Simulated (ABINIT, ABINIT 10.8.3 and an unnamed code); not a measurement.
**CdCl2 (P-4m2): Bethe-Salpeter spectra with ABINIT**

Aim: follow the lowest exciton of CdCl2 (P-4m2) as the mesh is refined.

Program: ABINIT 10.8.3 and the unnamed code. Level of theory: LDA and many-body steps on it, plane waves. Results are calculated unless marked as measured.

## Step 1: The starting structure

Symmetry: P-4m2, No. 115, tetragonal system. The conventional cell has a = 4.077 Å, b = 4.077 Å, c = 5.347 Å, α = 90.00°, β = 90.00°, γ = 90.00°. Nearest to Cd lie 4 Cl at 2.49 Å. Nearest to Cl lie 2 Cd at 2.49 Å. Farther neighbours and most contacts between anions are not listed.

The cell and positions are those that the Materials Project relaxed with its own functionals (PBE, PBE+U or r2SCAN), kept fixed.

## Step 2: Empty states on the mesh, 2×2×2 mesh, 66 bands

This step: ABINIT 10.8.3; DFT, LDA, plane waves, norm-conserving pseudopotentials.

The sums over transitions need many empty states on a uniform mesh; this step solves for them.

Contents of run.abi:

```
acell 3*1.0 Angstrom
rprim 
  4.077075690000 0.000000000000 0.000000000000
  0.000000000000 4.077075690000 0.000000000000
  0.000000000000 0.000000000000 5.346555530000
ntypat 2
znucl 48 17
natom 3
typat 1 2 2
xred 
  0.500000000000 0.500000000000 0.500000000000
  0.000000000000 0.500000000000 0.231148640000
  0.500000000000 0.000000000000 0.768851360000
pp_dirpath "pseudos"
pseudos "Cd.upf, Cl.upf"
ecut 47
ngkpt 2 2 2
nshiftk 1
shiftk 0 0 0
kptopt 1
chksymbreak 0
iscf -2
irdden 1
istwfk *1
nband 66
nbdbuf 6
tolwfr 1e-09
nstep 60
prtvol 0
indata_prefix "in"
outdata_prefix "out"
tmpdata_prefix "tmp"
```

On the command line:

```sh
$ OMP_NUM_THREADS=1 mpirun -n 4 abinit run.abi > log
```

Numbers of over 12 decimals in the logs are rounded to 6 here.

Log:

```text
.Version 10.8.3 of ABINIT. v10.8.2 released Aug 2026.

 Symmetries : space group P-4 m 2 (#115); Bravais tP (primitive tetrag.)
[... echo of the input left out ...]
== DATASET  1 ==================================================================
-   mpi_nproc: 4, omp_nthreads: 1 (-1 if OMP is not activated)

--- !DatasetInfo
iteration_state: {dtset: 1, }
dimensions: {natom: 3, nkpt: 6, mband: 66, nsppol: 1, nspinor: 1, nspden: 1, mpw: 9248, }
cutoff_energies: {ecut:  47.0, pawecutdg:  -1.0, }
[...]
1.01652    1.01652    1.01738    1.08926    1.09628    1.11460    1.12012    1.12012
   1.13260    1.19220    1.20274    1.22483    1.22483    1.31812    1.31933    1.34284
   1.34287    1.42541
 prteigrs : prtvol=0 or 1, do not print more k-points.

== END DATASET(S) ==============================================================
================================================================================

 -outvars: echo values of variables after computation  --------
            nband          66
             nkpt           6
          spgroup         115
 [... the other variables as echoed above ...]

 Calculation completed.
```

Wall time 33 s (4 MPI ranks of Arm Neoverse V1, shared host); peak memory 0.4 GiB.

Numbers from this step:

- gap: 2.710 eV
- k of the valence top: 0, 0, 0
- k of the conduction bottom: 0, 0, 0
- least direct gap: 2.710 eV
- k points computed: 6
- lowest point of the top converged band, above the valence top: 33.00 eV

On this mesh the gap is 2.710 eV.

The density comes from a self-consistent run that is not shown.

## Step 3: Screening, 2×2×2 mesh, 60 bands, screening to 98 eV

The RPA dielectric matrix is built and inverted for each q.

This step: RPA screening on LDA, plane waves, norm-conserving pseudopotentials.

run.abi, as its differences from that of step 2:

```diff
@@ -21,10 +21,11 @@
 chksymbreak 0
-iscf -2
-irdden 1
 istwfk *1
-nband 66
-nbdbuf 6
-tolwfr 1e-09
-nstep 60
-prtvol 0
+occopt 1
+irdwfk 1
+optdriver 3
+nband 60
+ecuteps 3.6
+inclvkb 2
+awtr 1
+symchi 1
 indata_prefix "in"
```

Log:

```text
.Version 10.8.3 of ABINIT. v10.8.2 released Aug 2026.

 Symmetries : space group P-4 m 2 (#115); Bravais tP (primitive tetrag.)
[... echo of the input left out ...]
== DATASET  1 ==================================================================
-   mpi_nproc: 4, omp_nthreads: 1 (-1 if OMP is not activated)

--- !DatasetInfo
iteration_state: {dtset: 1, }
dimensions: {natom: 3, nkpt: 6, mband: 60, nsppol: 1, nspinor: 1, nspden: 1, mpw: 9248, }
cutoff_energies: {ecut:  47.0, pawecutdg:  -1.0, }
[...]
--------------------------------------------------------------------------------
[... chi0 elements left out ...]
 For q-point:  0.000010 0.000020 0.000030
  dielectric constant =   3.9650
  dielectric constant without local fields =   4.6334

  Average fulfillment of the sum rule on Im[epsilon] for q-point    1 :     36.34  [%]
[... wings left out ...]
  q-point number  2        q = ( 0.500000, 0.000000, 0.000000) [r.l.u.]
--------------------------------------------------------------------------------
[... chi0 elements left out ...]
  Average fulfillment of the sum rule on Im[epsilon] for q-point    2 :     42.69  [%]

 [... 4 further q-points ...]
```

The job ended after 12 s (4 MPI ranks; peak memory 0.95 GiB; 48 s of CPU time).

Numbers from this step:

| Item | Value |
| --- | --- |
| ε∞ with local fields, on this mesh, along the program's q direction | 3.965 |
| the same without local fields | 4.633 |
| plasma frequency | 22.97 eV |
| plane waves in the screening matrix | 213 |

Local fields lower ε∞ by 14 %. On a Γ-centred mesh this coarse the value itself is usually too large, while a short band sum pulls it down.

## Step 4: Self-energy, 2×2×2 mesh, 60 bands, screening to 98 eV

The self-energy is evaluated for the states that the input lists, and the levels follow from it, in one-shot runs by the linearised quasiparticle equation.

This step: G0W0 on LDA, plane waves, norm-conserving pseudopotentials.

run.abi, as its differences from that of step 3:

```diff
@@ -24,8 +24,15 @@
 irdwfk 1
-optdriver 3
+optdriver 4
 nband 60
+gwcalctyp 0
+ecutsigx 47
+symsigma 1
+nkptgw 1
+kptgw 
+  0.0000000000 0.0000000000 0.0000000000
+bdgw 
+  16 19
 ecuteps 3.6
-inclvkb 2
-awtr 1
-symchi 1
+irdscr 1
+ppmodel 1
 indata_prefix "in"
```

Log:

```text
.Version 10.8.3 of ABINIT. v10.8.2 released Aug 2026.

 Symmetries : space group P-4 m 2 (#115); Bravais tP (primitive tetrag.)
[... echo of the input left out ...]
== DATASET  1 ==================================================================
-   mpi_nproc: 4, omp_nthreads: 1 (-1 if OMP is not activated)

--- !DatasetInfo
iteration_state: {dtset: 1, }
dimensions: {natom: 3, nkpt: 6, mband: 60, nsppol: 1, nspinor: 1, nspden: 1, mpw: 9248, }
cutoff_energies: {ecut:  47.0, pawecutdg:  -1.0, }
[...]
17   0.014 -15.402 -19.711   3.163   0.790  -0.266 -16.307  -0.905  -0.891
       18   2.724 -11.106  -6.430  -2.771   0.831  -0.203  -9.523   1.583   4.307
       19   5.755  -9.237  -4.508  -3.024   0.841  -0.189  -7.803   1.434   7.189

== END DATASET(S) ==============================================================
================================================================================

 -outvars: echo values of variables after computation  --------
           etotal      0.0000000000E+00
            nband          60
             nkpt           6
          spgroup         115
 [... the other variables as echoed above ...]

 Calculation completed.
```

Elapsed: 3.6 s, on 4 MPI ranks; peak memory 0.7 GiB.

This step gave:

* G0W0 gap on the points computed: 5.198 eV
* starting gap on the mesh: 2.710 eV
* k of the valence top: 0, 0, 0
* k of the conduction bottom: 0, 0, 0
* least direct G0W0 gap on the computed points: 5.198 eV

The gap on the mesh goes from 2.71 eV to 5.20 eV, a correction of +2.49 eV.

The gap opens by 2.488 eV; the next steps shift the empty bands rigidly by 2.488 eV.

## Step 5: Excitons

Optical absorption needs the electron-hole interaction, solved here in a basis of vertical transitions on the mesh.

This step: Bethe-Salpeter equation on LDA with a scissors shift, plane waves, norm-conserving pseudopotentials.

run.abi, as its differences from that of step 4:

```diff
@@ -24,15 +24,17 @@
 irdwfk 1
-optdriver 4
-nband 60
-gwcalctyp 0
-ecutsigx 47
-symsigma 1
-nkptgw 1
-kptgw 
-  0.0000000000 0.0000000000 0.0000000000
-bdgw 
-  16 19
+optdriver 99
+bs_calctype 1
+mbpt_sciss 2.488 eV
+bs_loband 12
+nband 20
+bs_exchange_term 1
+bs_coulomb_term 11
+bs_coupling 0
+bs_algorithm 1
+bs_freq_mesh 0 11 0.1 eV
+zcut 0.15 eV
 ecuteps 3.6
+ecutwfn 23.5
+inclvkb 2
 irdscr 1
-ppmodel 1
 indata_prefix "in"
```

Log:

```text
.Version 10.8.3 of ABINIT. v10.8.2 released Aug 2026.

 Symmetries : space group P-4 m 2 (#115); Bravais tP (primitive tetrag.)
[... echo of the input left out ...]
== DATASET  1 ==================================================================
-   mpi_nproc: 4, omp_nthreads: 1 (-1 if OMP is not activated)

--- !DatasetInfo
iteration_state: {dtset: 1, }
dimensions: {natom: 3, nkpt: 6, mband: 20, nsppol: 1, nspinor: 1, nspden: 1, mpw: 3294, }
cutoff_energies: {ecut:  23.5, pawecutdg:  -1.0, }
electrons: {nelect:   3.40000000E+01, charge:   0.00000000E+00, occopt:   1.00000000E+00, tsmear:   1.00000000E-02, }

 Exciton: Calculation of dielectric properties by solving the Bethe-Salpeter equation
 in frequency domain and reciprocal space on a transitions basis set.
 Based on a program developed by L. Reining, V. Olevano, F. Sottile,
 S. Albrecht, and G. Onida. Incorporated in ABINIT by M. Giantomassi.

.Using double precision arithmetic ; gwpc =  8

[... cell and pseudopotentials left out ...]
--------------------------------------------------------------------------------

 ==== K-mesh for the wavefunctions ====
 Number of points in the irreducible wedge :     6
[... list of points left out ...]
 Together with  8 symmetry operations and time-reversal symmetry
 yields     8 points in the full Brillouin Zone.

 ==== Q-mesh for the screening function ====
 Number of points in the irreducible wedge :     6
[... list of points left out ...]
 Together with  8 symmetry operations and time-reversal symmetry
 yields     8 points in the full Brillouin Zone.

 vcoul_init : cutoff-mode = AUXILIARY_FUNCTION
 q-points for optical limit:   1
     1)      0.000010    0.000020    0.000030
 setmesh: FFT mesh size selected  =    24x   24x   32
          total number of points  =        18432

 ==== Fundamental parameters for the solution of the Bethe-Salpeter equation: ====
 Algorithm: Direct diagonalization.
 Dimension of the v, W matrices,  npweps  = 213
 Cutoff for the wavefunctions,    npwwfn  = 3259
 Number of k-points in the IBZ,   nkibz   = 6
 Highest empty band included,     nband   = 20
 === Spin UP ===
 Number of resonant transitions          144
 Lowest occupied state                   12
 Highest occupied state                  17
 Lowest unoccupied state                 18
 Highest unoccupied state                20
 Minimum frequency [eV]           Emin    =   0.00
 Maximum frequency [eV]           Emax    =  11.00
 Frequency step [eV]              dE      =   0.10
 Lorentzian broadening [eV]       eta     =   0.15
 RPA L0 with KS energies and KS wavefunctions
 Scissors operator energy [eV] =          2.49
 Local fields effects (v term) included
 Excitonic effects (W term) included
 Full W_GG' included
 W is read from an external SCR file
 Resonant-only calculation (Hermitian case)

 Calculating epsilon_Macro(q-->0,w), along the following directions:
 q = (  1.226218  0.000000  0.000000) [r.l.u.]
 q = (  0.000000  1.226218  0.000000) [r.l.u.]
 q = (  0.000000  0.000000  1.608026) [r.l.u.]
 q = (  1.226218  0.000000  0.000000) [r.l.u.]
 q = (  0.000000  1.226218  0.000000) [r.l.u.]
 q = (  0.000000  0.000000  1.608026) [r.l.u.]
 Number of electrons calculated from density =   33.9803; Expected =   34.0000
 average of density, n =  0.056658
 r_s =    1.6152
 omega_plasma =   22.9607 [eV]

. Writing resonant excitonic Hamiltonian on file out_BSR; file size=   0.00 [Gb].
 Direct diagonalization of the resonant excitonic Hamiltonian, Matrix size= 144
. Using LAPACK sequential version.
 Excitonic eigenvalues in eV up to n=   32
   4.08669   4.14120   4.39772   5.32774   5.33749   5.62711   5.63088   5.72755
   5.73684   5.88433   6.02062   6.06097   6.07688   6.24992   6.27937   6.59054
   6.59123   6.76664   6.78312   6.82998   6.90662   7.00934   7.04608   7.28024
   7.32345   7.32591   7.32738   7.36998   7.37017   7.46230   7.46549   7.46975

 First excitonic eigenvalue=    4.09 [eV]
 Last  excitonic eigenvalue=   13.79 [eV]

 GW  direct gap       5.20  0.00 [eV]
 EXC direct gap       4.09  0.00 [eV]
 EXC binding energy   1.11  0.00 [eV]

 Excitonic eigenvalues up to the GW energy gap [eV]
  1 (  4.09  0.00)
  2 (  4.14  0.00)
  3 (  4.40  0.00)

 Macroscopic dielectric function:
 omega [eV] <KS_RPA_nlf>  <GW_RPA_nlf>  <BSE>
   0.0000   3.7200   0.0000   2.7490   0.0000   3.2006   0.0000
   0.1000   3.7218   0.0055   2.7493   0.0011   3.2014   0.0023
   0.2000   3.7273   0.0111   2.7504   0.0022   3.2037   0.0047
   0.3000   3.7364   0.0168   2.7522   0.0032   3.2076   0.0071
   0.4000   3.7495   0.0227   2.7547   0.0043   3.2131   0.0095
   0.5000   3.7665   0.0290   2.7579   0.0054   3.2202   0.0120
   0.6000   3.7877   0.0356   2.7619   0.0066   3.2290   0.0145
   0.7000   3.8135   0.0428   2.7667   0.0077   3.2395   0.0171
   0.8000   3.8442   0.0506   2.7722   0.0089   3.2518   0.0199
   0.9000   3.8803   0.0593   2.7785   0.0101   3.2659   0.0227

 Writing KS-RPA macroscopic dielectric function without local fields to file: out_RPA_NLF_MDF
 Writing GW-RPA macroscopic dielectric function without local fields to file: out_GW_NLF_MDF
 Writing EXC Macroscopic dielectric function to file: out_EXC_MDF

== END DATASET(S) ==============================================================
================================================================================

 -outvars: echo values of variables after computation  --------
           etotal      0.0000000000E+00
            nband          20
             nkpt           6
          spgroup         115
 [... the other variables as echoed above ...]

 Calculation completed.
```

The job ended after 4.3 s (4 MPI ranks; peak memory 0.42 GiB; 17 s of CPU time).

Numbers from this step:

```
direct gap of the transition levels                            : 5.198 eV
transitions in the window                                      : 144
first strong exciton (over a fiftieth of the strongest listed) : 4.087 eV
lowest state                                                   : 4.087 eV
binding of the lowest state below the direct gap               : 1.111 eV
Coulomb term of one mesh cell                                  : 1.156 eV
```

The binding is 0.96 times the screened Coulomb term of one mesh cell (1.16 eV), so it is not shown settled.

The lowest state lies at 4.087 eV, 1.111 eV under the direct gap.

Lines within 3 meV are set at the lowest of them, and the highest group, which the list may cut short, is left out. Exciton lines, with heights relative to the strongest:

```tsv
position (eV)	oscillator strength, relative
4.087	99
4.141	100
4.398	71
5.328	46
5.338	46
5.627	0.0
5.631	0.0
5.728	21
5.737	21
5.884	0.0
6.021	4.7
6.061	25
6.077	12
6.250	32
6.279	24
```

The ε₂ has structure finer than the step of the table below, so its rows give means over 0.5 eV, whole bins alone (the curve runs from 0 to 10.9 eV). Peaks (eV: height): BSE 4.10: 9.67, 5.30: 4.66, 8.00: 4.66, 8.80: 4.57, 10.00: 3.02; no electron-hole interaction 5.20: 8.27, 7.40: 4.75, 8.10: 3.16, 9.80: 5.64; Kohn-Sham, no shift 2.70: 8.06, 4.90: 4.89, 5.70: 3.09, 7.30: 5.64, 8.60: 3.28.

Mean over the three Cartesian directions of q; broadening 0.15 eV; transition window only. Limits: finite bands, cutoff and mesh; d shell near the gap, gap tends to lie low; no spin-orbit coupling; coarse k mesh; exciton not shown settled in the k mesh. Table of ε₂ by photon energy; means over each step:

```tsv
photon energy (eV)	BSE	no electron-hole interaction	Kohn-Sham, no shift
0.5	0.0120	0.00545	0.0295
1.0	0.0259	0.0114	0.0707
1.5	0.0443	0.0183	0.154
2.0	0.0727	0.0272	0.445
2.5	0.125	0.0397	3.61
3.0	0.250	0.0591	3.53
3.5	0.793	0.0942	0.697
4.0	5.83	0.175	1.66
4.5	3.93	0.475	3.02
5.0	1.82	3.78	3.37
5.5	3.41	3.38	2.38
6.0	3.19	0.702	1.75
6.5	1.73	1.71	2.96
7.0	0.884	3.06	4.27
7.5	1.39	3.33	4.08
8.0	3.37	2.40	2.32
8.5	2.41	1.74	2.70
9.0	3.25	3.00	2.14
9.5	1.83	4.32	1.54
10.0	2.27	4.01	0.821
10.5	1.44	2.33	0.305
```

## Step 6: Triplet (no exchange term)

run.abi, as its differences from that of step 5:

```diff
@@ -28,4 +28,4 @@
 bs_loband 12
-nband 20
-bs_exchange_term 1
+nband 19
+bs_exchange_term 0
 bs_coulomb_term 11
@@ -33,3 +33,3 @@
 bs_algorithm 1
-bs_freq_mesh 0 11 0.1 eV
+bs_freq_mesh 0 9 0.05 eV
 zcut 0.15 eV
```

Log:

```text
.Version 10.8.3 of ABINIT. v10.8.2 released Aug 2026.

 Symmetries : space group P-4 m 2 (#115); Bravais tP (primitive tetrag.)
[... echo of the input left out ...]
== DATASET  1 ==================================================================
-   mpi_nproc: 4, omp_nthreads: 1 (-1 if OMP is not activated)

--- !DatasetInfo
iteration_state: {dtset: 1, }
dimensions: {natom: 3, nkpt: 6, mband: 19, nsppol: 1, nspinor: 1, nspden: 1, mpw: 3294, }
cutoff_energies: {ecut:  23.5, pawecutdg:  -1.0, }
electrons: {nelect:   3.40000000E+01, charge:   0.00000000E+00, occopt:   1.00000000E+00, tsmear:   1.00000000E-02, }

 Exciton: Calculation of dielectric properties by solving the Bethe-Salpeter equation
 in frequency domain and reciprocal space on a transitions basis set.
 Based on a program developed by L. Reining, V. Olevano, F. Sottile,
 S. Albrecht, and G. Onida. Incorporated in ABINIT by M. Giantomassi.

.Using double precision arithmetic ; gwpc =  8

[... cell and pseudopotentials left out ...]
--------------------------------------------------------------------------------

 ==== K-mesh for the wavefunctions ====
 Number of points in the irreducible wedge :     6
[... list of points left out ...]
 Together with  8 symmetry operations and time-reversal symmetry
 yields     8 points in the full Brillouin Zone.

 ==== Q-mesh for the screening function ====
 Number of points in the irreducible wedge :     6
[... list of points left out ...]
 Together with  8 symmetry operations and time-reversal symmetry
 yields     8 points in the full Brillouin Zone.

 vcoul_init : cutoff-mode = AUXILIARY_FUNCTION
 q-points for optical limit:   1
     1)      0.000010    0.000020    0.000030
 setmesh: FFT mesh size selected  =    24x   24x   32
[...]
Number of electrons calculated from density =   33.9803; Expected =   34.0000
 average of density, n =  0.056658
 r_s =    1.6152
 omega_plasma =   22.9607 [eV]

. Writing resonant excitonic Hamiltonian on file out_BSR; file size=   0.00 [Gb].
 Direct diagonalization of the resonant excitonic Hamiltonian, Matrix size= 96
. Using LAPACK sequential version.
 Excitonic eigenvalues in eV up to n=   32
   3.97609   4.02799   4.09992   5.13317   5.14364   5.58168   5.58734   5.61160
   5.62220   5.64288   5.70449   6.00158   6.05200   6.21151   6.24269   6.55203
   6.57006   6.57567   6.57761   6.80062   6.86793   7.00050   7.03843   7.21092
   7.23758   7.24749   7.30893   7.32025   7.32200   7.38248   7.38487   7.39710

 First excitonic eigenvalue=    3.98 [eV]
 Last  excitonic eigenvalue=   12.49 [eV]

 GW  direct gap       5.20  0.00 [eV]
 EXC direct gap       3.98  0.00 [eV]
 EXC binding energy   1.22  0.00 [eV]

 Excitonic eigenvalues up to the GW energy gap [eV]
  1 (  3.98  0.00)
  2 (  4.03  0.00)
  3 (  4.10  0.00)
  4 (  5.13  0.00)
  5 (  5.14  0.00)

 Macroscopic dielectric function:
 omega [eV] <KS_RPA_nlf>  <GW_RPA_nlf>  <BSE>
   0.0000   3.4045   0.0000   2.5053   0.0000   3.0655   0.0000
   0.0500   3.4050   0.0027   2.5054   0.0005   3.0657   0.0014
   0.1000   3.4063   0.0054   2.5057   0.0010   3.0664   0.0027
[...]
0.4000   3.4333   0.0222   2.5107   0.0041   3.0800   0.0110
   0.4500   3.4411   0.0252   2.5122   0.0046   3.0839   0.0125

 Writing KS-RPA macroscopic dielectric function without local fields to file: out_RPA_NLF_MDF
 Writing GW-RPA macroscopic dielectric function without local fields to file: out_GW_NLF_MDF
 Writing EXC Macroscopic dielectric function to file: out_EXC_MDF

== END DATASET(S) ==============================================================
================================================================================

 -outvars: echo values of variables after computation  --------
           etotal      0.0000000000E+00
            nband          19
             nkpt           6
          spgroup         115
 [... the other variables as echoed above ...]

 Calculation completed.
```

It took 3.8 s on 4 MPI ranks; peak memory 0.42 GiB.

The lowest triplet lies at 3.976 eV; without spin-orbit coupling triplets are dark, so no spectrum is read.

(Continued in part 2 of 3.)

[Paths, hosts, dates, memory and timing lines, banners, echoed tables and standing remarks are left out of the program output.]

[Logs are printed without paths, hosts, clocks, repeated set-up lines and the standing remarks that a program may print on its own settings, such as how far it seeks lower states.]

[Runs of the session that timed out or met a known fault of the program may be left out.]

[Hosts, paths, dates, database ids (printed as entryN), source tags and the programs' standing remarks are cut or masked in the printed files.]

[G0W0 gaps are taken among the corrected bands and points alone; a level outside them can change the order at an edge.]

[Where the unnamed code stands beside ABINIT at settings called matched, ABINIT's density can come from a denser mesh and the files from another edition; pairs whose starting gaps differed by over 0.03 eV were left out, so agreement reads better than it is.]
